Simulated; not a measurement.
# Collinear magnetic orders of EuSi

Does EuSi prefer parallel or opposed moments?

Program: an electronic-structure code. Level of theory: PBEsol with U = 6 eV on Eu f; plane-wave spin-polarised DFT, collinear, default PAW files, self-consistent single point. Results are calculated unless marked as measured.

### 1. Set-up

The structure is orthorhombic, space group Cmcm (No. 63). Conventional cell: a = 4.604 Å, b = 11.093 Å, c = 3.947 Å, α = 90.00°, β = 90.00°, γ = 90.00°. Eu has 7 Si at 3.15 to 3.25 Å nearest. Nearest to Si lie 2 Si at 2.45 Å and 7 Eu at 3.15 to 3.25 Å. Farther neighbours are not listed.

### 2. Start 1: ferro ++

A self-consistent run from these starting moments shows which magnetic state they lead to.

All moments start parallel, the simplest order.

input.yaml

```yaml
crystal:
  lattice:
    - [2.3018191081, -5.5467029939, 0.0]
    - [2.3018191081, 5.5467029939, 0.0]
    - [0.0, 0.0, 3.94654927]
  atoms:
    - { symbol: Eu, position: [0.14181147, 0.85818853, 0.25], spin: 7.0 }
    - { symbol: Eu, position: [0.85818853, 0.14181147, 0.75], spin: 7.0 }
    - { symbol: Si, position: [0.43492788, 0.56507212, 0.25] }
    - { symbol: Si, position: [0.56507212, 0.43492788, 0.75] }
magnetization:
  spin_polarized: true
kpoints:
  mp_grid: { grid: [10, 10, 10] }
hamiltonian:
  xc: pbesol
  hubbard:
    sites: [{ species: Eu, l: f, u_eff: 6.0 }]
    projectors: ortho-atomic
scf:
  occupations: { method: fermi_dirac, width: 0.1 }
  lower_state_search: "off"
checkpoint:
  write: ground.run
  compress: false
  write_wavefunctions: false
  write_every: 100000
output:
  write_density: true
  write_potential: true
  elf: true
  volumetric_format: npy
```

Command:

```bash
> dft run input.yaml --threads 4 --pin off --max-ram 8192MiB --backend cpu --events-out ev --progress --plain --runs-dir out
```

Numbers of over 12 decimals in the logs are rounded to 6 here.

The log of the run:

```text
Engine: dft, aarch64-unknown-linux-gnu
Pseudopotentials: kind: paw
Pseudopotential: Eu, paw, valence charge 17, recommended cutoff 420 eV (normal), Eu.paw
Pseudopotential: Si, paw, valence charge 4, recommended cutoff 420 eV (normal), Si.paw
Functional definition: PBEsol
  exchange = pbesol_x
  correlation = pbesol_c
Crystal: 4 atoms, lattice volume = 100.775 Å³
Basis set: ecut = 420 eV, 1945 PW (Γ)
Bands: 34, of which v1, the nominal top of the filled ones, is band 21 counted from 1 (20 counted from 0)
Symmetry: 8 space group operations
Space group: Cmcm (ITA 63), of the structure as read, at distance tolerance 4.7e-5 Å
Magnetic group: BNS 63.457 (UNI 555), of the structure as read, at distance tolerance 4.7e-5 Å
k-points: 186 of 1000
Non-local potential: Eu, projectors of the file, l = 0: 3, l = 1: 2, l = 2: 2, l = 3: 3
Non-local potential: Si, projectors of the file, l = 0: 2, l = 1: 2, l = 2: 2
PAW form: soft (Blöchl's): semilocal exchange-correlation on the pseudo side does not see the compensation charge
PAW frozen core: Eu, regenerated for the run's functional, and the local potential with it (the file was generated under x = pbe(κ = 0.804, μ = 0.219515), c = pbe(β = 0.066725))
PAW frozen core: Si, regenerated for the run's functional, and the local potential with it (the file was generated under x = pbe(κ = 0.804, μ = 0.219515), c = pbe(β = 0.066725))
PAW one-centre angular grid: Eu, 590 points (default); XC on 64 Gauss nodes
PAW one-centre angular grid: Si, 110 points (default); XC on 64 Gauss nodes
Initial density: superposition of atomic densities (chi_scale 0.1, normalization cell)
Starting moments: Σ|m| = 14 μB on 2 of 4 sites
Initial wavefunctions: pseudopotential atomic-orbital guess
Functional: x = pbesol(κ = 0.804, μ = 0.123457), c = pbesol(β = 0.046)
SCF iter   1: F=—  HF=-18569.989689 eV  |F-HF|=—  |Δ(HF+E_count)|=         —  Δρ=2.87e-1 (↑2.87e-1 ↓2.18e-1)  dr2=4.96e0  dr2_m=5.88e1  M=14.757 μB ∫|m|=14.977 μB  β_m=1.00  ethr=3.10e-3  ⟨swp⟩=6.2  Hψ=58187  notcnv=0
preconditioner: auto → Kerker (q_TF=auto, 2.358 Å⁻¹)  [metal: Δε(μ)=0.005 eV  Ē_g=12.389 eV  σ=0.100 eV  W_gap=0.01  n_scr=26 (ndim 8)  ℏωp=22.8 eV  f_vac=0.000  D(μ)=1.91/eV (n_scr^D=8)]
spin=Collinear: Kerker preconditioning applied to the charge; magnetization (m = ρ↑ − ρ↓) channel mixes plain (no charge-response kernel on spin).
SCF iter   2: F=—  HF=-18557.109966 eV  |F-HF|=—  |Δ(HF+E_count)|=    1.29e1  Δρ=4.90e-2 (↑4.90e-2 ↓2.11e-2)  dr2=1.52e0  dr2_m=9.98e-1  M=14.372 μB ∫|m|=14.640 μB  β_m=1.00  ethr=3.10e-3  ⟨swp⟩=4.3  Hψ=35845  notcnv=0  defer=832
SCF iter   3: F=—  HF=-18561.758247 eV  |F-HF|=—  |Δ(HF+E_count)|=    4.65e0  Δρ=1.07e-2 (↑1.07e-2 ↓6.53e-3)  dr2=4.52e-1  dr2_m=1.49e-2  M=14.308 μB ∫|m|=14.533 μB  β_m=1.00  ethr=3.10e-3  ⟨swp⟩=4.8  Hψ=33538  notcnv=0  defer=867
SCF iter   4: F=—  HF=-18567.304984 eV  |F-HF|=—  |Δ(HF+E_count)|=    5.55e0  Δρ=9.45e-3 (↑9.45e-3 ↓3.56e-3)  dr2=5.46e-2  dr2_m=2.90e-2  M=14.341 μB ∫|m|=14.535 μB  β_m=0.30  ethr=1.08e-3  ⟨swp⟩=5.2  Hψ=30975  notcnv=0  defer=917
SCF iter   5: F=—  HF=-18570.901374 eV  |F-HF|=—  |Δ(HF+E_count)|=    3.60e0  Δρ=5.94e-3 (↑2.76e-3 ↓5.94e-3)  dr2=1.66e-2  dr2_m=1.48e-2  M=14.362 μB ∫|m|=14.550 μB  β_m=1.00  ethr=1.30e-4  ⟨swp⟩=2.4  Hψ=27167  notcnv=0  defer=909
SCF iter   6: F=—  HF=-18572.491836 eV  |F-HF|=—  |Δ(HF+E_count)|=    1.59e0  Δρ=1.07e-2 (↑1.07e-2 ↓1.70e-3)  dr2=7.87e-2  dr2_m=3.11e-2  M=14.364 μB ∫|m|=14.538 μB  β_m=0.30  ethr=3.94e-5  ⟨swp⟩=4.6  Hψ=28372  notcnv=0  defer=977
SCF iter   7: F=—  HF=-18573.135797 eV  |F-HF|=—  |Δ(HF+E_count)|=   6.44e-1  Δρ=2.64e-3 (↑1.36e-3 ↓2.64e-3)  dr2=4.39e-3  dr2_m=2.50e-3  M=14.381 μB ∫|m|=14.561 μB  β_m=1.00  ethr=3.94e-5  ⟨swp⟩=3.2  Hψ=27890  notcnv=0  defer=942
SCF iter   8: F=—  HF=-18573.428356 eV  |F-HF|=—  |Δ(HF+E_count)|=   2.93e-1  Δρ=8.76e-4 (↑5.88e-4 ↓8.76e-4)  dr2=3.30e-4  dr2_m=3.59e-4  M=14.388 μB ∫|m|=14.568 μB  β_m=1.00  ethr=1.05e-5  ⟨swp⟩=2.8  Hψ=23697  notcnv=0  defer=939
SCF iter   9: F=—  HF=-18573.552585 eV  |F-HF|=—  |Δ(HF+E_count)|=   1.24e-1  Δρ=4.51e-4 (↑3.07e-4 ↓4.51e-4)  dr2=1.15e-4  dr2_m=1.03e-4  M=14.393 μB ∫|m|=14.573 μB  β_m=1.00  ethr=7.85e-7  ⟨swp⟩=2.6  Hψ=25024  notcnv=0  defer=937
SCF iter  10: F=—  HF=-18573.612028 eV  |F-HF|=—  |Δ(HF+E_count)|=   5.94e-2  Δρ=3.03e-4 (↑2.36e-4 ↓3.03e-4)  dr2=1.78e-4  dr2_m=2.26e-5  M=14.395 μB ∫|m|=14.575 μB  β_m=0.30  ethr=2.75e-7  ⟨swp⟩=2.6  Hψ=22918  notcnv=0  defer=935
Mixer restart at iter 10: flushing history
spin-set hold released at iteration 10 (site moments contracting): the magnetisation degrees of freedom join the quasi-Newton model from the next iteration; the mixer history was flushed
SCF iter  11: F=—  HF=-18573.639712 eV  |F-HF|=—  |Δ(HF+E_count)|=   2.77e-2  Δρ=3.87e-4 (↑1.96e-4 ↓3.87e-4)  dr2=1.02e-4  dr2_m=6.15e-5  M=14.394 μB ∫|m|=14.574 μB  β_m=0.64  ethr=2.75e-7  ⟨swp⟩=2.0  Hψ=20056  notcnv=0  defer=934
SCF iter  12: F=—  HF=-18573.667653 eV  |F-HF|=—  |Δ(HF+E_count)|=   2.79e-2  Δρ=3.81e-4 (↑3.81e-4 ↓2.20e-4)  dr2=1.83e-5  dr2_m=8.30e-5  M=14.392 μB ∫|m|=14.571 μB  β_m=0.82  ethr=2.43e-7  ⟨swp⟩=3.5  Hψ=30618  notcnv=0  defer=942
SCF iter  13: F=—  HF=-18573.667692 eV  |F-HF|=—  |Δ(HF+E_count)|=   3.97e-5  Δρ=6.91e-5 (↑6.91e-5 ↓5.75e-5)  dr2=1.18e-5  dr2_m=7.15e-7  M=14.393 μB ∫|m|=14.572 μB  β_m=0.78  ethr=4.37e-8  ⟨swp⟩=2.0  Hψ=18731  notcnv=0  defer=937
SCF iter  14: F=—  HF=-18573.667690 eV  |F-HF|=—  |Δ(HF+E_count)|=   2.29e-6  Δρ=1.16e-4 (↑1.16e-4 ↓9.76e-6)  dr2=9.29e-6  dr2_m=3.56e-6  M=14.393 μB ∫|m|=14.571 μB  β_m=0.67  ethr=2.81e-8  ⟨swp⟩=2.0  Hψ=19532  notcnv=0  defer=937
SCF iter  15: F=—  HF=-18573.667687 eV  |F-HF|=—  |Δ(HF+E_count)|=   2.70e-6  Δρ=5.91e-5 (↑5.91e-5 ↓6.47e-6)  dr2=2.34e-6  dr2_m=9.65e-7  M=14.393 μB ∫|m|=14.571 μB  β_m=0.43  ethr=2.21e-8  ⟨swp⟩=1.5  Hψ=14063  notcnv=0  defer=937
SCF iter  16: F=—  HF=-18573.667686 eV  |F-HF|=—  |Δ(HF+E_count)|=   9.49e-7  Δρ=1.55e-5 (↑1.55e-5 ↓3.13e-6)  dr2=1.59e-7  dr2_m=7.47e-8  M=14.393 μB ∫|m|=14.572 μB  β_m=0.71  ethr=5.58e-9  ⟨swp⟩=2.0  Hψ=16199  notcnv=0  defer=937
SCF iter  17: F=-18573.667686 eV  HF=-18573.667686 eV  |F-HF|=4.14e-9  |Δ(HF+E_count)|=   5.76e-8  Δρ=2.19e-6 (↑2.19e-6 ↓1.09e-6)  dr2=5.87e-9  dr2_m=1.88e-9  M=14.393 μB ∫|m|=14.572 μB  ethr=2.38e-10  ⟨swp⟩=11.9  Hψ=63478  notcnv=0
SCF 1 converged in 17 iterations: F = -18573.667686 eV  dr2 = 5.87e-9
  greatest PAW one-centre occupation: 1.000 electrons in one spin orbital (limit 2), on the Eu atom at site 1 (counted from 0), in its partial waves of l = 0
SCF converged after 17 iterations
Magnetization: 14.3933 μB (28.1967 up, 13.8033 down)
Absolute magnetization: 14.5718 μB (∫|ρ↑−ρ↓|, with the PAW one-centre terms)
Spin contamination: 0.0398 ħ² per cell (⟨S²⟩ above its minimum at these occupations)
Per-site moments (μB) at R_I (Å): [(6.932119, 1.299008), (6.932119, 1.299008), (-0.035239, 1.008578), (-0.035239, 1.008578)]
Free energy (F): -18573.667686 eV
Harris-Foulkes:  -18573.667686 eV  (|F-HF|=4.14e-9)
Internal energy: -18573.613634 eV  (E = F + TS)
E sigma→0 (E₀):  -18573.640660 eV
Entropy (-TS):   -0.054052 eV (-13.513 meV/atom)
Fermi energy:    10.118395 eV
--- Per-component energies (eV) ---
  E_band       = -11.511978
  E_kinetic    = 784.251350
  E_local      = -4246.408142  (includes V_loc(G=0)·N_el)
  E_nonlocal   = 1014.072200
  E_hartree    = 1717.755786
  E_xc         = -461.059321
  E_vxc        = -498.264485  (∫ρ·V_xc dr)
  E_hubbard    = 0.473065  (on-site DFT+U / exact-exchange correction)
  E_vhub       = -40.666761  (the Hubbard potential's part of the band-sum identity)
  E_paw        = -13577.975719  (= ΣΔE_a)
  E_vpaw       = -460.009974  (= ΣTr[D̂ρ^β])
  E_aug_tail   = 0.000012  (compensation charges beyond the density's cutoff)
  E_ewald      = -3805.959649
  E_core_change = 1.236784  (= ΣΔE_core)
  E_smearing   = -0.054052  (= −TS)
  E_closure    = 0.000000  (closes the sum)
  Σ components = -18573.667686   (vs F -18573.667686, Δ=0.00e0)
--- Band table (eV; the first three rows and the last of 372) ---
  k-point 0 ↑: bands = [... 17 lower, 8.3634, 8.4043, 8.4203, 8.4272, 8.4522, 8.4639, 8.5341, 8.6408, ... 9 higher]
  k-point 1 ↑: bands = [... 17 lower, 8.3659, 8.4038, 8.4170, 8.4321, 8.4707, 8.4711, 8.5166, 8.6019, ... 9 higher]
  k-point 2 ↑: bands = [... 17 lower, 8.3677, 8.3867, 8.4419, 8.4421, 8.4698, 8.4771, 8.4896, 8.4898, ... 9 higher]
  k-point 185 ↓: bands = [... 17 lower, 12.7033, 12.8106, 12.8106, 15.9723, 15.9723, 17.1146, 17.1146, 18.7746, ... 9 higher]
Occupation matrices written to <dir>
```

Run time: 48 s. Hardware: 4 threads of Arm Neoverse V1, shared host; peak memory 1.3 GiB; 2.9 min of CPU time.

Site moment by atom:

| atom | site moment (μB) |
| --- | --- |
| Eu1 | 6.93 |
| Eu2 | 6.93 |
| Si3 | -0.04 |
| Si4 | -0.04 |

The run ends ferromagnetic, with moments up to 6.93 μB.

Spin density in the bc plane of the conventional cell at fractional x = 0.500, with atoms of Eu and Si within 0.2 Å of it.

Values in e/Å³, 6 rows by 16 columns, each cell a mean:
```
 0  0  0  0  0  2  1  0  0  0  0  0  0  0  0  0
 0  0  0  0  0  9  5  0  0  0  0  0  0  0  0  0
 0  0  0  0  0  1  1  0  0  0  0  0  0  0  0  0
 0  0  0  0  0  0  0  0  0  1  3  0  0  0  0  0
 0  0  0  0  0  0  0  0  0  3 11  1  0  0  0  0
 0  0  0  0  0  0  0  0  0  0  1  0  0  0  0  0
```
Columns run along b (11.1 Å), rows up along c (3.9 Å), edges of the conventional cell, whose origin can differ from the input's. Atoms in or near the plane, at fractional coordinates: Eu at (0.36, 0.75), Eu at (0.64, 0.25), Si at (0.07, 0.75), Si at (0.93, 0.25).

Valence density in the bc plane of the conventional cell at fractional x = 0.500, with atoms of Eu and Si within 0.2 Å of it. It is the smooth field of the valence electrons, not physical close to the nuclei.

Values in e/Å³, 6 rows by 16 columns, each cell a mean:
```
 0  0  0  0  1  4  3  0  0  0  0  0  0  0  0  0
 0  0  0  0  1 10  7  1  0  0  0  0  0  0  0  0
 0  0  0  0  0  2  2  0  0  0  0  0  0  0  0  0
 0  0  0  0  0  0  0  0  0  2  5  1  0  0  0  0
 0  0  0  0  0  0  0  0  0  4 11  3  0  0  0  0
 0  0  0  0  0  0  0  0  0  1  3  1  0  0  0  0
```
Columns run along b (11.1 Å), rows up along c (3.9 Å), edges of the conventional cell, whose origin can differ from the input's. Atoms in or near the plane, at fractional coordinates: Eu at (0.36, 0.75), Eu at (0.64, 0.25), Si at (0.07, 0.75), Si at (0.93, 0.25).

ELF in the bc plane of the conventional cell at fractional x = 0.500, with atoms of Eu and Si within 0.2 Å of it. It is the smooth field of the valence electrons, not physical close to the nuclei.

Values, 6 rows by 16 columns, each cell a mean:
```
0.62 0.53 0.77 0.33 0.40 0.69 0.67 0.24 0.09 0.13 0.17 0.10 0.16 0.35 0.45 0.67
0.36 0.46 0.81 0.37 0.54 0.40 0.58 0.39 0.14 0.19 0.12 0.11 0.17 0.18 0.26 0.52
0.72 0.59 0.73 0.31 0.32 0.68 0.61 0.18 0.07 0.17 0.29 0.14 0.17 0.44 0.54 0.72
0.70 0.49 0.37 0.21 0.09 0.16 0.14 0.10 0.14 0.62 0.68 0.54 0.22 0.74 0.60 0.56
0.53 0.31 0.19 0.18 0.13 0.11 0.17 0.17 0.24 0.68 0.30 0.65 0.27 0.80 0.54 0.33
0.75 0.57 0.48 0.24 0.10 0.27 0.21 0.08 0.11 0.52 0.69 0.44 0.20 0.70 0.63 0.66
```
Columns run along b (11.1 Å), rows up along c (3.9 Å), edges of the conventional cell, whose origin can differ from the input's. Atoms in or near the plane, at fractional coordinates: Eu at (0.36, 0.75), Eu at (0.64, 0.25), Si at (0.07, 0.75), Si at (0.93, 0.25).

### 3. Start 2: antiferro +−

Opposed moments come next; the k mesh has the same density, so that energies compare.

input.yaml, the sections that differ from step 2:

```yaml
crystal:
  lattice:
    - [2.3018191081, -5.5467029939, 0.0]
    - [2.3018191081, 5.5467029939, 0.0]
    - [0.0, 0.0, 3.94654927]
  atoms:
    - { symbol: Eu, position: [0.14181147, 0.85818853, 0.25], spin: 7.0 }
    - { symbol: Eu, position: [0.85818853, 0.14181147, 0.75], spin: -7.0 }
    - { symbol: Si, position: [0.43492788, 0.56507212, 0.25] }
    - { symbol: Si, position: [0.56507212, 0.43492788, 0.75] }
# magnetization, kpoints, hamiltonian, scf, checkpoint: as in step 2
# output: removed
```

The log of the run:

```text
[...]
Crystal: 4 atoms, lattice volume = 100.775 Å³
Basis set: ecut = 420 eV, 1945 PW (Γ)
Bands: 34, of which v1, the nominal top of the filled ones, is band 21 counted from 1 (20 counted from 0)
Symmetry: 4 space group operations
[...]
k-points: 186 of 1000 (time reversal used)
[...]
Starting moments: Σ|m| = 14 μB on 2 of 4 sites
Starting magnetic order: antiferromagnet; an inversion exchanges its spin sublattices: spin-degenerate at every k-point
[...]
SCF iter   1: F=—  HF=-18570.181403 eV  |F-HF|=—  |Δ(HF+E_count)|=         —  Δρ=2.55e-1 (↑2.55e-1 ↓2.55e-1)  dr2=5.18e0  dr2_m=5.90e1  M=-0.000 μB ∫|m|=14.666 μB  β_m=1.00  ethr=3.10e-3  ⟨swp⟩=6.0  Hψ=63616  notcnv=0  defer=13
[...]
SCF iter  10: F=—  HF=-18573.566775 eV  |F-HF|=—  |Δ(HF+E_count)|=   6.00e-2  Δρ=2.32e-4 (↑2.32e-4 ↓2.32e-4)  dr2=5.10e-5  dr2_m=3.81e-5  M=0.000 μB ∫|m|=14.242 μB  β_m=0.30  ethr=3.48e-7  ⟨swp⟩=2.0  Hψ=19340  notcnv=0  defer=1455
[...]
spin-set hold released at iteration 10 (settled: charge residual and site-moment steps within their bounds): the magnetisation degrees of freedom join the quasi-Newton model from the next iteration; the mixer history was flushed
SCF iter  11: F=—  HF=-18573.595032 eV  |F-HF|=—  |Δ(HF+E_count)|=   2.83e-2  Δρ=3.02e-4 (↑3.02e-4 ↓3.02e-4)  dr2=6.57e-5  dr2_m=6.88e-5  M=0.000 μB ∫|m|=14.241 μB  β_m=0.65  ethr=1.22e-7  ⟨swp⟩=2.9  Hψ=26319  notcnv=0  defer=1455
[...]
SCF iter  16: F=-18573.623600 eV  HF=-18573.623600 eV  |F-HF|=2.69e-9  |Δ(HF+E_count)|=   2.08e-7  Δρ=3.26e-6 (↑3.22e-6 ↓3.26e-6)  dr2=8.56e-9  dr2_m=9.00e-9  M=0.000 μB ∫|m|=14.239 μB  ethr=1.55e-10  ⟨swp⟩=3.0  Hψ=25065  notcnv=0
SCF 1 converged in 16 iterations: F = -18573.623600 eV  dr2 = 8.56e-9
[...]
SCF converged after 16 iterations
Magnetization: 0.0000 μB (21.0000 up, 21.0000 down)
Absolute magnetization: 14.2391 μB (∫|ρ↑−ρ↓|, with the PAW one-centre terms)
[...]
Per-site moments (μB) at R_I (Å): [(6.904607, 1.299008), (-6.904607, 1.299008), (0.00809377, 1.008578), (-0.00809378, 1.008578)]
Free energy (F): -18573.623600 eV
[...]
Internal energy: -18573.567978 eV  (E = F + TS)
E sigma→0 (E₀):  -18573.595789 eV
Entropy (-TS):   -0.055622 eV (-13.905 meV/atom)
Fermi energy:    10.184408 eV
[...]
Occupation matrices written to <dir>
```

It took 75 s on 4 threads; peak memory 1.4 GiB; 4.9 min of CPU time.

Site moment by atom:

```
atom  site moment (μB)
 Eu1              6.90
 Eu2             -6.90
 Si3              0.01
 Si4             -0.01
```

The run ends antiferromagnetic, with moments up to 6.90 μB, 11.0 meV an atom above the first run in free energy.

### 4. Order 3, typed as antiferro q=(0,0,1/2) +−+−

Wavevectors q are in fractions of the reciprocal vectors of the first cell as typed.

The cell is doubled to 8 atoms to hold this order.

input.yaml, the sections that differ from step 3:

```yaml
crystal:
  lattice:
    - [2.3018191081, -5.5467029939, 0.0]
    - [2.3018191081, 5.5467029939, 0.0]
    - [0.0, 0.0, 7.89309854]
  atoms:
    - { symbol: Eu, position: [0.14181147, 0.85818853, 0.125], spin: 7.0 }
    - { symbol: Eu, position: [0.14181147, 0.85818853, 0.625], spin: -7.0 }
    - { symbol: Eu, position: [0.85818853, 0.14181147, 0.375], spin: 7.0 }
    - { symbol: Eu, position: [0.85818853, 0.14181147, 0.875], spin: -7.0 }
    - { symbol: Si, position: [0.43492788, 0.56507212, 0.125] }
    - { symbol: Si, position: [0.43492788, 0.56507212, 0.625] }
    - { symbol: Si, position: [0.56507212, 0.43492788, 0.375] }
    - { symbol: Si, position: [0.56507212, 0.43492788, 0.875] }
kpoints:
  mp_grid: { grid: [10, 10, 5] }
# magnetization, hamiltonian, scf, checkpoint: as in step 3
```

The log of the run:

```text
[...]
Crystal: 8 atoms, lattice volume = 201.550 Å³
Basis set: ecut = 420 eV, 3931 PW (Γ)
Bands: 68, of which v1, the nominal top of the filled ones, is band 42 counted from 1 (41 counted from 0)
Symmetry: 4 space group operations
[...]
k-points: 141 of 500
[...]
Starting moments: Σ|m| = 28 μB on 4 of 8 sites
[...]
Per-site moments (μB) at R_I (Å): [(6.914214, 1.299008), (-6.914214, 1.299008), (6.914214, 1.299008), (-6.914214, 1.299008), (-0.013810, 1.008578), (0.013810, 1.008578), (-0.013810, 1.008578), (0.013810, 1.008578)]
Free energy (F): -37147.268984 eV
[...]
Internal energy: -37147.160469 eV  (E = F + TS)
E sigma→0 (E₀):  -37147.214726 eV
Entropy (-TS):   -0.108515 eV (-13.564 meV/atom)
Fermi energy:    10.178925 eV
[...]
Occupation matrices written to <dir>
[key lines of the parts left out:]
SCF converged after 15 iterations
Magnetization: 0.0000 μB (42.0000 up, 42.0000 down)
```

Elapsed: 68 s, on 4 threads; peak memory 3 GiB; 4.5 min of CPU time.

Site moment by atom:

```csv
atom,site moment (μB)
Eu1,6.91
Eu2,-6.91
Eu3,6.91
Eu4,-6.91
Si5,-0.01
Si6,0.01
Si7,-0.01
Si8,0.01
```

The run ends antiferromagnetic, with moments up to 6.91 μB, 8.30 meV an atom above the first run in free energy.

[end of part 1 of 2]

[Logs and program files are shortened in this print: banners, set-up blocks, solver, clock and traceback lines can be left out without a mark of their own.]

[Logs are printed without paths, hosts, clocks, repeated set-up lines and the standing remarks that a program may print on its own settings, such as how far it seeks lower states.]

[Hosts, paths, dates, database ids (printed as entryN), source tags and the programs' standing remarks are cut or masked in the printed files.]

[Where a cell is said to come from a database of computed structures, the database is the Materials Project.]
